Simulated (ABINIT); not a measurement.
**GaP: electron–phonon self-energy of the band edges in ABINIT**

How far do phonons shift the band edges of GaP, and how fast does the sum over wavevectors converge?

Main program and level: ABINIT 10.8.3; DFT LDA, scalar-relativistic, plane waves, PseudoDojo norm-conserving pseudopotentials.

**1. Starting point**

It takes space group P6_3mc (No. 186, hexagonal). Conventional cell: a = 3.842 Å, b = 3.842 Å, c = 6.333 Å, α = 90.00°, β = 90.00°, γ = 120.00°. Nearest to Ga lie 4 P at 2.36 to 2.37 Å. Nearest to P lie 4 Ga at 2.36 to 2.37 Å. Farther neighbours are not listed.

**2. Relaxation**

Gaps and masses hang on the geometry, which is therefore relaxed at this level first.

File relax.abi:

```
# relaxation
ionmov 2
optcell 2
ecutsm 0.5
dilatmx 1.08
ntime 40
tolmxf 2.0d-06
tolvrs 1.0d-14
prtwf 0
prtden 0
chksymtnons 0

# basis, mesh and filling
ecut 40.0
ngkpt 6 6 4
nshiftk 1
shiftk 0.0 0.0 0.0
istwfk *1
occopt 1
nband 18
nstep 100
diemac 9.0
prtebands 0
prtgsr 0

# cell and atoms
acell 3*1.0 Angstrom
rprim 
    3.84171888 0.0 0.0
    -1.92085944 3.32702615 0.0
    0.0 0.0 6.33293273
ntypat 2
znucl 31 15
natom 4
typat 1 1 2 2
xred 
    0.66666667 0.33333333 0.50005449
    0.33333333 0.66666667 5.449e-05
    0.66666667 0.33333333 0.87394551
    0.33333333 0.66666667 0.37394551
pp_dirpath "./pseudo"
pseudos "Ga.upf, P.upf"
```

The run is started by

```console
$ OMP_NUM_THREADS=1 mpirun -n 4 abinit relax.abi > relax.log
```

Numbers of over 12 decimals in the logs are rounded to 6 here.

Output:

```text
- input  file    -> relax.abi
- output file    -> relax.abo
- root for input  files -> relaxi
- root for output files -> relaxo

 Symmetries : space group P6_3 m c (#186); Bravais hP (primitive hexag.)
================================================================================
 Values of the parameters that define the memory need of the present run
     intxc =       0    ionmov =       2      iscf =       7    lmnmax =       6
[...]
xangst      1.8989465786E+00  1.0963573202E+00  3.1294105260E+00
[...]
xcart      3.5884889613E+00  2.0718150713E+00  5.9137288297E+00
[...]
xred      6.6666666667E-01  3.3333333333E-01  5.0005910899E-01
[...]
6.6666666667E-01  3.3333333333E-01  8.7394089101E-01
                       3.3333333333E-01  6.6666666667E-01  3.7394089101E-01
            znucl       31.00000   15.00000

================================================================================
[key lines of the parts left out:]
pressure_GPa:  -3.0510E-04
Total energy (etotal) [Ha]= -1.66696809433409E+02
```

The job ended after 5.8 min (4 MPI ranks of Arm Neoverse V1, shared host; peak memory 0.12 GiB).

Step by step:

```
step  energy less that of the first step (eV)  largest force (eV/Å)  volume (Å³)
   1                                   0.0000                0.0076        80.94
   2                                  -0.0114                0.0041        80.23
   3                                  -0.0259                0.0050        78.07
   4                                  -0.0259                0.0036        78.18
   5                                  -0.0259                0.0028        78.17
   6                                  -0.0259                0.0004        78.17
   7                                  -0.0259                0.0000        78.17
   8                                  -0.0259                0.0004        78.17
   9                                  -0.0259                0.0002        78.17
  10                                  -0.0259                0.0001        78.17
```

```
conventional cell, symmetrised  before  after  change
                         a (Å)   3.842  3.798  -1.1 %
                         b (Å)   3.842  3.798  -1.1 %
                         c (Å)   6.333  6.258  -1.2 %
              volume (Å³/atom)   20.24  19.54  -3.4 %
```

The relaxed structure:

```xyz
4
Lattice="3.7979 0.0000 0.0000 -1.8989 3.2891 0.0000 0.0000 0.0000 6.2581" Properties=species:S:1:pos:R:3 pbc="T T T"
Ga    1.8989    1.0964    3.1294
Ga    0.0000    2.1927    0.0004
P     1.8989    1.0964    5.4692
P     0.0000    2.1927    2.3402
```

This step gave:

* free energy: -4536.0513 eV
* volume per atom: 19.54 Å³
* pressure: -3.05e-4 GPa

The relaxation ends with a largest force of 5.3e-5 eV/Å.

**3. Ground state**

The ground state, with its potential written out for the Sternheimer part of the self-energy.

File gs.abi:

```
# ground state
tolvrs 1.0d-16
prtden 1
prtwf 1

# basis, mesh and filling
ecut 40.0
ngkpt 6 6 4
nshiftk 1
shiftk 0.0 0.0 0.0
istwfk *1
occopt 1
nband 18
nstep 100
diemac 9.0
prtebands 0
prtgsr 0

# cell and atoms
acell 3*1.0 Angstrom
rprim 
    3.797893163 0.0 0.0
    -1.898946581 3.28907196 0.0
    0.0 0.0 6.258081238
ntypat 2
znucl 31 15
natom 4
typat 1 1 2 2
xred 
    0.6666666667 0.3333333333 0.500059109
    0.3333333333 0.6666666667 5.9109e-05
    0.6666666667 0.3333333333 0.873940891
    0.3333333333 0.6666666667 0.373940891
pp_dirpath "./pseudo"
pseudos "Ga.upf, P.upf"

prtpot 1
```

The run is started by

```console
$ OMP_NUM_THREADS=1 mpirun -n 4 abinit gs.abi > gs.log
```

Output:

```text
- input  file    -> gs.abi
- output file    -> gs.abo
- root for input  files -> gsi
- root for output files -> gso

 Symmetries : space group P6_3 m c (#186); Bravais hP (primitive hexag.)
================================================================================
 Values of the parameters that define the memory need of the present run
     intxc =       0    ionmov =       0      iscf =       7    lmnmax =       6
     lnmax =       6     mgfft =      72  mpssoang =       3    mqgrid =    3367
[...]
xangst      1.8989465817E+00  1.0963573200E+00  3.1294105279E+00
[...]
xcart      3.5884889671E+00  2.0718150709E+00  5.9137288333E+00
[...]
xred      6.6666666667E-01  3.3333333333E-01  5.0005910900E-01
[...]
6.6666666667E-01  3.3333333333E-01  8.7394089100E-01
                       3.3333333333E-01  6.6666666667E-01  3.7394089100E-01
            znucl       31.00000   15.00000

================================================================================
[key lines of the parts left out:]
pressure_GPa:  -3.0899E-02
```

Elapsed: 66 s, on 4 MPI ranks; peak memory 0.11 GiB.

Numbers from this step:

* free energy: -4536.0514 eV
* pressure: -0.03090 GPa

The run ends at a pressure of -0.03 GPa.

**4. Phonons and first-order potentials**

Phonons and first-order potentials on the 3×3×2 mesh, with the field response for the long-range dipole terms.

File dfpt.abi:

```
ndtset 7

# common to the responses
getwfk_filepath "gso_WFK"
nqpt 1
kptopt 3
rfphon 1
rfatpol 1 4
rfdir 1 1 1
tolvrs 1.0d-08
prtpot 1
prtwf 0
prepgkk 0

# d/dk
qpt1 0.0 0.0 0.0
kptopt1 2
rfphon1 0
rfelfd1 2
iscf1 -3
tolvrs1 0.0
tolwfr1 1.0d-18
prtwf1 1
prtpot1 0

# zone centre: displacements and field
qpt2 0.0 0.0 0.0
kptopt2 2
rfelfd2 3
getddk2 1

# the other wavevectors
qpt3 0.3333333333 0.0 0.0
qpt4 0.3333333333 0.3333333333 0.0
qpt5 0.0 0.0 0.5
qpt6 0.3333333333 0.0 0.5
qpt7 0.3333333333 0.3333333333 0.5
getwfq_filepath3 "gso_WFK"
getwfq_filepath4 "gso_WFK"
getwfq_filepath5 "gso_WFK"
getwfq_filepath6 "gso_WFK"
getwfq_filepath7 "gso_WFK"

# basis, mesh and filling
ecut 40.0
ngkpt 6 6 4
nshiftk 1
shiftk 0.0 0.0 0.0
istwfk *1
occopt 1
nband 18
nstep 100
diemac 9.0
prtebands 0
prtgsr 0

# cell and atoms
acell 3*1.0 Angstrom
rprim 
    3.797893163 0.0 0.0
    -1.898946581 3.28907196 0.0
    0.0 0.0 6.258081238
ntypat 2
znucl 31 15
natom 4
typat 1 1 2 2
xred 
    0.6666666667 0.3333333333 0.500059109
    0.3333333333 0.6666666667 5.9109e-05
    0.6666666667 0.3333333333 0.873940891
    0.3333333333 0.6666666667 0.373940891
pp_dirpath "./pseudo"
pseudos "Ga.upf, P.upf"
```

The run is started by

```console
$ OMP_NUM_THREADS=1 mpirun -n 4 abinit dfpt.abi > dfpt.log
```

Output:

```text
- input  file    -> dfpt.abi
- output file    -> dfpt.abo
- root for input  files -> dfpti
- root for output files -> dfpto

 DATASET    1 : space group P6_3 m c (#186); Bravais hP (primitive hexag.)
================================================================================
 Values of the parameters that define the memory need for DATASET  1 (RF).
     intxc =       0      iscf =      -3    lmnmax =       6     lnmax =       6
     mgfft =      72  mpssoang =       3    mqgrid =    3367     natom =       4
[...]
[...]
                       outvars : Printing only first  50 k-points.
           xangst      1.8989465817E+00  1.0963573200E+00  3.1294105279E+00
[...]
xcart      3.5884889671E+00  2.0718150709E+00  5.9137288333E+00
[...]
xred      6.6666666667E-01  3.3333333333E-01  5.0005910900E-01
[...]
6.6666666667E-01  3.3333333333E-01  8.7394089100E-01
                       3.3333333333E-01  6.6666666667E-01  3.7394089100E-01
            znucl       31.00000   15.00000

================================================================================
```

Elapsed: 89 min, on 4 MPI ranks; peak memory 0.33 GiB; 6 h of CPU time.

ε∞:

```
12.25  0.00  0.00
 0.00 12.25  0.00
 0.00  0.00 10.89
```

The principal values of the ε∞ are 10.89, 12.25 and 12.25.

**5. Bands for the sum, k-mesh 3×3×2**

The sum over wavevectors needs wavefunctions at k + q, with a few empty bands.

File nscf3_28.abi:

```
# bands on the mesh of the sum
iscf -2
getden_filepath "gso_DEN"
tolwfr 1.0d-16
nbdbuf 4
prtwf 1

# basis, mesh and filling
ecut 40.0
ngkpt 3 3 2
nshiftk 1
shiftk 0.0 0.0 0.0
istwfk *1
occopt 1
nband 32
nstep 100
diemac 9.0
prtebands 0
prtgsr 0

# cell and atoms
acell 3*1.0 Angstrom
rprim 
    3.797893163 0.0 0.0
    -1.898946581 3.28907196 0.0
    0.0 0.0 6.258081238
ntypat 2
znucl 31 15
natom 4
typat 1 1 2 2
xred 
    0.6666666667 0.3333333333 0.500059109
    0.3333333333 0.6666666667 5.9109e-05
    0.6666666667 0.3333333333 0.873940891
    0.3333333333 0.6666666667 0.373940891
pp_dirpath "./pseudo"
pseudos "Ga.upf, P.upf"
```

The run is started by

```console
$ OMP_NUM_THREADS=1 mpirun -n 4 abinit nscf3_28.abi > nscf3_28.log
```

Output:

```text
- input  file    -> nscf3_28.abi
- output file    -> nscf3_28.abo
- root for input  files -> nscf3_28i
- root for output files -> nscf3_28o

 Symmetries : space group P6_3 m c (#186); Bravais hP (primitive hexag.)
================================================================================
 Values of the parameters that define the memory need of the present run
     intxc =       0    ionmov =       0      iscf =      -2    lmnmax =       6
     lnmax =       6     mgfft =      72  mpssoang =       3    mqgrid =    3367
[...]
typat      1  1  2  2
              wtk        0.05556    0.33333    0.11111    0.05556    0.33333    0.11111
           xangst      1.8989465817E+00  1.0963573200E+00  3.1294105279E+00
[...]
xcart      3.5884889671E+00  2.0718150709E+00  5.9137288333E+00
[...]
xred      6.6666666667E-01  3.3333333333E-01  5.0005910900E-01
[...]
6.6666666667E-01  3.3333333333E-01  8.7394089100E-01
                       3.3333333333E-01  6.6666666667E-01  3.7394089100E-01
            znucl       31.00000   15.00000

================================================================================
```

It took 18 s on 4 MPI ranks; peak memory 0.08 GiB; 71 s of CPU time.

Numbers from this step:

```yaml
gap_on_the_mesh_of_this_run: 1.281 eV
```

**6. Self-energy, k-mesh 3×3×2, fine mesh 3×3×2**

The Fan–Migdal and Debye–Waller terms at the band edges. High empty bands enter by the Sternheimer equation, and the divergence of polar coupling at the zone centre is integrated analytically.

File eph_q3.abi:

```
# electron-phonon self-energy
optdriver 7
eph_task 4
getddb_filepath "merged_DDB"
getdvdb_filepath "merged_DVDB"
getwfk_filepath "nscf3_28o_WFK"
getpot_filepath "gso_POT"
ddb_ngqpt 3 3 2
eph_ngqpt_fine 3 3 2
eph_stern 1
eph_intmeth 1
zcut 0.01 eV
tmesh 0.0 100.0 9
gw_qprange 0
symsigma 1
eph_frohl_ntheta 12
nfreqsp 241
freqspmax 2.4 eV
prtphdos 0
mixprec 1
boxcutmin 1.1
tolwfr 1.0d-14

# basis, mesh and filling
ecut 40.0
ngkpt 3 3 2
nshiftk 1
shiftk 0.0 0.0 0.0
istwfk *1
occopt 1
nband 28
nstep 100
diemac 9.0
prtebands 0
prtgsr 0

# cell and atoms
acell 3*1.0 Angstrom
rprim 
    3.797893163 0.0 0.0
    -1.898946581 3.28907196 0.0
    0.0 0.0 6.258081238
ntypat 2
znucl 31 15
natom 4
typat 1 1 2 2
xred 
    0.6666666667 0.3333333333 0.500059109
    0.3333333333 0.6666666667 5.9109e-05
    0.6666666667 0.3333333333 0.873940891
    0.3333333333 0.6666666667 0.373940891
pp_dirpath "./pseudo"
pseudos "Ga.upf, P.upf"
```

File mrgddb.in:

```
merged_DDB
merged
6
dfpto_DS2_DDB
dfpto_DS3_DDB
dfpto_DS4_DDB
dfpto_DS5_DDB
dfpto_DS6_DDB
dfpto_DS7_DDB
```

File mrgdv.in:

```
merged_DVDB
merged
28
dfpto_DS2_POT1
dfpto_DS2_POT3
dfpto_DS2_POT7
dfpto_DS2_POT9
dfpto_DS3_POT1
dfpto_DS3_POT2
dfpto_DS3_POT3
dfpto_DS3_POT7
dfpto_DS3_POT8
dfpto_DS3_POT9
dfpto_DS4_POT1
dfpto_DS4_POT3
dfpto_DS4_POT7
dfpto_DS4_POT9
dfpto_DS5_POT1
dfpto_DS5_POT3
dfpto_DS5_POT7
dfpto_DS5_POT9
dfpto_DS6_POT1
dfpto_DS6_POT2
dfpto_DS6_POT3
dfpto_DS6_POT7
dfpto_DS6_POT8
dfpto_DS6_POT9
dfpto_DS7_POT1
dfpto_DS7_POT3
dfpto_DS7_POT7
dfpto_DS7_POT9
```

The run is started by

```console
$ OMP_NUM_THREADS=1 mpirun -n 4 abinit eph_q3.abi > eph_q3.log
```

Output:

```text
- input  file    -> eph_q3.abi
- output file    -> eph_q3.abo
- root for input  files -> eph_q3i
- root for output files -> eph_q3o

 Symmetries : space group P6_3 m c (#186); Bravais hP (primitive hexag.)
================================================================================
 Values of the parameters that define the memory need of the present run
     intxc =       0    ionmov =       0      iscf =       7    lmnmax =       6
     lnmax =       6     mgfft =      40  mpssoang =       3    mqgrid =    3367
[...]
typat      1  1  2  2
           xangst      1.8989465817E+00  1.0963573200E+00  3.1294105279E+00
[...]
xcart      3.5884889671E+00  2.0718150709E+00  5.9137288333E+00
[...]
xred      6.6666666667E-01  3.3333333333E-01  5.0005910900E-01
[...]
6.6666666667E-01  3.3333333333E-01  8.7394089100E-01
                       3.3333333333E-01  6.6666666667E-01  3.7394089100E-01
             zcut      3.67493222E-04 Hartree
            znucl       31.00000   15.00000

================================================================================
```

The job ended after 7 s (4 MPI ranks; peak memory 0.11 GiB; 28 s of CPU time).

Bands 1 to 18 are filled. Self energy, by row:

```
T (K)  k1  k2  k3  band  E_KS (eV)  E_QP (eV)  E_QP - E_KS (eV)  Re Sigma(E_KS) (eV)  Im Sigma(E_KS) (eV)      Z  Fan-Migdal (eV)  Debye-Waller (eV)
    0   0   0   0    17      4.675      4.701             0.026                0.034                    0  0.777           -0.866                0.9
    0   0   0   0    18      4.675      4.701             0.026                0.034                    0  0.777           -0.866                0.9
    0   0   0   0    19      5.956      5.918            -0.038               -0.043                    0  0.871            -0.49              0.447
  300   0   0   0    17      4.675      4.711             0.036                0.047               -0.001   0.77           -3.233               3.28
  300   0   0   0    18      4.675      4.711             0.036                0.047               -0.001   0.77           -3.233               3.28
  300   0   0   0    19      5.956      5.898            -0.058               -0.072               -0.001  0.807           -1.635              1.563
  600   0   0   0    17      4.675      4.722             0.047                 0.07               -0.001  0.677           -6.321              6.391
  600   0   0   0    18      4.675      4.722             0.047                 0.07               -0.001  0.677           -6.321              6.391
  600   0   0   0    19      5.956      5.873            -0.083               -0.118               -0.001  0.703           -3.157              3.039
```

Non-adiabatic Allen-Heine-Cardona theory, fixed cell. Table of shift of the fundamental gap, on the mass shell by temperature:

```
temperature (K)  shift of the fundamental gap, on the mass shell (meV)
              0                                                    -77
            100                                                    -82
            200                                                    -98
            300                                                   -119
            400                                                   -141
            500                                                   -164
            600                                                   -188
            700                                                   -212
            800                                                   -236
```

**7. Self-energy, k-mesh 6×6×4, fine mesh 6×6×4**

A denser mesh for the sum, with the potentials interpolated from the coarse one.

eph_q6.abi, as its differences from eph_q3.abi of step 6:

```diff
@@ -5,6 +5,6 @@
 getdvdb_filepath "merged_DVDB"
-getwfk_filepath "nscf3_28o_WFK"
+getwfk_filepath "nscf6_28o_WFK"
 getpot_filepath "gso_POT"
 ddb_ngqpt 3 3 2
-eph_ngqpt_fine 3 3 2
+eph_ngqpt_fine 6 6 4
 eph_stern 1
@@ -25,3 +25,3 @@
 ecut 40.0
-ngkpt 3 3 2
+ngkpt 6 6 4
 nshiftk 1
```

The run is started by

```console
$ OMP_NUM_THREADS=1 mpirun -n 4 abinit eph_q6.abi > eph_q6.log
```

Output:

```text
- input  file    -> eph_q6.abi
- output file    -> eph_q6.abo
- root for input  files -> eph_q6i
- root for output files -> eph_q6o

 Symmetries : space group P6_3 m c (#186); Bravais hP (primitive hexag.)
================================================================================
 Values of the parameters that define the memory need of the present run
     intxc =       0    ionmov =       0      iscf =       7    lmnmax =       6
     lnmax =       6     mgfft =      40  mpssoang =       3    mqgrid =    3367
[...]
typat      1  1  2  2
           xangst      1.8989465817E+00  1.0963573200E+00  3.1294105279E+00
[...]
xcart      3.5884889671E+00  2.0718150709E+00  5.9137288333E+00
[...]
xred      6.6666666667E-01  3.3333333333E-01  5.0005910900E-01
[...]
6.6666666667E-01  3.3333333333E-01  8.7394089100E-01
                       3.3333333333E-01  6.6666666667E-01  3.7394089100E-01
             zcut      3.67493222E-04 Hartree
            znucl       31.00000   15.00000

================================================================================
```

The job ended after 16 s (4 MPI ranks; peak memory 0.16 GiB; 64 s of CPU time).

Bands 1 to 18 are filled. Self energy, by row:

```
T (K)  k1  k2  k3  band  E_KS (eV)  E_QP (eV)  E_QP - E_KS (eV)  Re Sigma(E_KS) (eV)  Im Sigma(E_KS) (eV)      Z  Fan-Migdal (eV)  Debye-Waller (eV)
    0   0   0   0    17      4.675        4.7             0.026                0.027                    0  0.942           -0.901              0.928
    0   0   0   0    18      4.675        4.7             0.026                0.027                    0  0.942           -0.901              0.928
    0   0   0   0    19      5.956      5.914            -0.042               -0.047               -0.001    0.9            -0.51              0.463
  300   0   0   0    17      4.675      4.722             0.047                0.052               -0.001  0.905           -3.434              3.486
  300   0   0   0    18      4.675      4.722             0.047                0.052               -0.001  0.905           -3.434              3.486
  300   0   0   0    19      5.956      5.869            -0.087               -0.106               -0.004  0.823           -1.793              1.687
  600   0   0   0    17      4.675       4.75             0.075                0.089               -0.001  0.842           -6.711                6.8
  600   0   0   0    18      4.675       4.75             0.075                0.089               -0.001  0.842           -6.711                6.8
  600   0   0   0    19      5.956      5.804            -0.152               -0.194               -0.011  0.785            -3.48              3.286
```

Non-adiabatic Allen-Heine-Cardona theory, fixed cell. Table of shift of the fundamental gap, on the mass shell by temperature:

```
temperature (K)  shift of the fundamental gap, on the mass shell (meV)
              0                                                    -74
            100                                                    -87
            200                                                   -120
            300                                                   -158
            400                                                   -199
            500                                                   -241
            600                                                   -283
            700                                                   -326
            800                                                   -369
```

On the mass shell the zero-point shift moves by +3 meV from the mesh before.

[end of part 1 of 3]

[Launcher and loader lines and one remark on files are left out of these logs.]

[Logs are printed without paths, hosts, clocks, repeated set-up lines and the standing remarks that a program may print on its own settings, such as how far it seeks lower states.]

[Hosts, paths, dates, database ids (printed as entryN), source tags and the programs' standing remarks are cut or masked in the printed files.]
